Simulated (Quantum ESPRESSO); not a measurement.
# O K edges of LiTiO2, SrCoO3 and Ag2PdO2

What does the O K edge say about the empty states of the neighbours?

Each spectrum comes from a core-hole supercell calculation (Quantum ESPRESSO XSpectra, LDA (with +U on some cations), excited-electron core hole (neutral cell), supercells with 5.4 to 5.8 Å between holes, Lorentzian half width 0.4 eV up to 4 eV, rising linearly to 1.75 eV at 25 eV (folded afterwards from narrower runs)). Logs are left out.

### 1. The absorbers

| crystal | absorber's surroundings | own zero (eV) | rising edge (eV) | first and strongest maxima up to 24 eV above its own zero, eV (height) |
| --- | --- | --- | --- | --- |
| LiTiO2 (R-3m) | 3 Ti at 2.06 Å and 3 Li at 2.14 Å (distorted octahedral, site symmetry 3m) | 526.1 | 526.2 | 0.8 eV (0.94), 3.1 eV (1.81), 8.3 eV (1.92) and 11.6 eV (1.15) |
| SrCoO3 (Pm-3m) | 2 Co at 1.91 Å (linear, site symmetry 4/mmm) | 523.1 | 523.5 | 0.9 eV (0.84), 7.6 eV (1.70), 13.6 eV (1.87) and 21.8 eV (0.79) |
| Ag2PdO2 (Immm) | 2 Pd at 2.03 Å and 2 Ag at 2.28 Å (4-fold, site symmetry mm2) | 524.9 | 524.6 | 0.8 eV (2.24), 4.3 eV (1.14), 6.7 eV (1.29) and 13.4 eV (0.98) |

The rising edge is the photon energy at which the scaled intensity first reaches 0.6 (total-energy differences, less 8.8 eV, the free-atom term for the hole's spin); it carries a common error. In the free atom LDA prices this hole about 4 eV below PBE, which is itself good to a few eV.

### 2. The spectra

Energy from 523.1 eV, the lowest zero; each curve has a mean of 1 over its first 20 eV:

```csv
E (eV),LiTiO2,SrCoO3,Ag2PdO2
-2.00,0.04,0.07,0.06
-1.25,0.04,0.10,0.08
-0.50,0.05,0.20,0.11
0.25,0.07,0.58,0.17
1.00,0.09,0.84,0.35
1.75,0.13,0.76,1.35
2.50,0.27,0.60,2.23
3.25,0.81,0.44,1.44
4.00,0.94,0.26,0.99
4.75,0.87,0.32,0.97
5.50,1.09,0.58,1.07
6.25,1.67,1.08,1.12
7.00,0.87,1.50,1.10
7.75,1.00,1.68,1.23
8.50,1.41,1.26,1.28
9.25,1.62,0.93,1.13
10.00,1.70,0.95,0.93
10.75,1.79,1.20,0.84
11.50,1.89,1.40,0.87
12.25,1.50,1.48,0.94
13.00,1.15,1.70,0.97
13.75,1.08,1.86,0.96
14.50,1.15,1.60,0.97
15.25,1.04,1.33,0.98
16.00,0.79,1.08,0.96
16.75,0.60,0.82,0.88
17.50,0.52,0.69,0.75
18.25,0.51,0.65,0.65
19.00,0.52,0.65,0.60
19.75,0.50,0.67,0.58
20.50,0.50,0.71,0.59
21.25,0.47,0.77,0.62
22.00,0.44,0.79,0.65
22.75,0.42,0.72,0.68
23.50,0.43,0.63,0.73
24.25,0.48,0.57,0.77
25.00,0.53,0.53,0.81
25.75,0.57,0.50,0.84
26.50,0.60,0.49,0.87
27.25,0.64,0.49,0.89
28.00,0.69,0.52,0.87
28.75,0.77,0.55,0.81
29.50,0.86,0.57,0.75
30.25,0.93,0.59,0.72
31.00,0.98,0.59,0.70
31.75,1.00,0.60,0.69
```

### 3. Reading

After the best relative shift (up to 4 eV allowed) the most alike pair, SrCoO3 (Pm-3m) and LiTiO2 (R-3m), differs by 37 % r.m.s., the least alike, Ag2PdO2 (Immm) and SrCoO3 (Pm-3m), by 49 %. Between 0 and 20 eV on the axis shown, these two part most near 2.6 eV, where Ag2PdO2 (Immm) is higher by 1.6. The rising edges span 2.7 eV, lowest for SrCoO3 (Pm-3m). For LiTiO2 (R-3m): a K edge sees empty p states; the first features are O p mixed into the empty d states of the Ti neighbours, and the broad ones above probably into the cations' higher empty bands. For SrCoO3 (Pm-3m): a K edge sees empty p states; the first features are O p mixed into the empty d states of the Co neighbours, and the broad ones above probably into the cations' higher empty bands. For Ag2PdO2 (Immm): a K edge sees empty p states; the first features are O p mixed into the empty d states of the Pd neighbours, and the broad ones above probably into the cations' higher empty bands.

The spins start ferromagnetically in a simple order, which needn't be the measured one; gap and edge can depend on it. Lifetime broadening is put in by hand, and intensities beyond about 20 eV depend on it. An odd electron count makes a spin-paired run metallic (right for a metal, not for a magnetic or distorted insulator) in LiTiO2 (R-3m). No gap over 0.35 eV is found on the unit cell's mesh (right for a metal, a fault of the functional for a small-gap or correlated insulator) in LiTiO2 (R-3m), SrCoO3 (Pm-3m) and Ag2PdO2 (Immm). All cells keep the holes under 6.5 Å apart, so shapes are probably not fully converged. The structures are entries of the Crystallography Open Database and the Materials Project (computed), used as given.

Wall times in the study that this comes from, which may hold more runs than are used here, on shared hosts:

| program | run | level | formula | atoms | k-mesh | cutoff | core hole | hardware | runs | wall time |
| --- | --- | --- | --- | --- | --- | --- | --- | --- | --- | --- |
| Quantum ESPRESSO's pw.x | SCF | LDA | Ag2PdO2 | 5 | 11×11×11 | 50 Ry | – | 4 MPI ranks of AMD EPYC 9R14 (Zen 4) | 1 | 79 s |
| Quantum ESPRESSO's pw.x | SCF | LDA | Ag2PdO2 | 10 | 6×5×6 | 50 Ry | various | 4 MPI ranks of AMD EPYC 9R14 (Zen 4) | 3 | 71 to 77 s each |
| Quantum ESPRESSO's ld1.x | pseudopotential | LDA | Ag2PdO2 | 10 | – | – | XCH | 1 thread of AMD EPYC 9R14 (Zen 4) | 1 | 0.83 s |
| Quantum ESPRESSO's xspectra.x | absorption spectrum | LDA | Ag2PdO2 | 10 | 7×6×7 | 50 Ry | XCH | 4 MPI ranks of AMD EPYC 9R14 (Zen 4) | 1 | 6.5 min |
| Quantum ESPRESSO's pw.x | SCF | LDA, spin-polarised | SrCoO3 | 5 | 7×7×7 | 50 Ry | – | 4 MPI ranks of Arm Neoverse V1 | 1 | 52 s |
| Quantum ESPRESSO's pw.x | SCF | LDA, spin-polarised | SrCoO3 | 10 | 7×7×7 | 50 Ry | various | 4 MPI ranks of Arm Neoverse V1 | 3 | 2.2 to 3.9 min each |
| Quantum ESPRESSO's ld1.x | pseudopotential | LDA | SrCoO3 | 10 | – | – | XCH | 1 thread of Arm Neoverse V1 | 1 | 0.64 s |
| Quantum ESPRESSO's xspectra.x | absorption spectrum | LDA | SrCoO3 | 10 | 8×8×8 | 50 Ry | XCH | 4 MPI ranks of Arm Neoverse V1 | 1 | 13 min |
| Quantum ESPRESSO's pw.x | SCF | LDA+U | LiTiO2 | 4 | 11×11×11 | 52 Ry | – | 4 MPI ranks of Arm Neoverse V2 | 1 | 3.3 min |
| Quantum ESPRESSO's pw.x | SCF | LDA+U | LiTiO2 | 16 | 5×5×5 | 52 Ry | various | 4 MPI ranks of Arm Neoverse V2 | 2 | 6.2 to 6.6 min each |
| Quantum ESPRESSO's ld1.x | pseudopotential | LDA+U | LiTiO2 | 16 | – | – | XCH; HCH | 1 thread of Arm Neoverse V2 | 2 | 0.67 to 0.68 s each |
| Quantum ESPRESSO's xspectra.x | absorption spectrum | LDA+U | LiTiO2 | 16 | 6×6×6 | 52 Ry | XCH | 4 MPI ranks of Arm Neoverse V2 | 1 | 7.4 min |

Each time is that of one step. Some steps read the files of earlier runs, which need not all be listed here.

[Logs are printed without paths, hosts, clocks, repeated set-up lines and the standing remarks that a program may print on its own settings, such as how far it seeks lower states.]

[Hosts, paths, dates, database ids (printed as entryN), source tags and the programs' standing remarks are cut or masked in the printed files.]

[This study's Quantum ESPRESSO runs used version 7.5.]
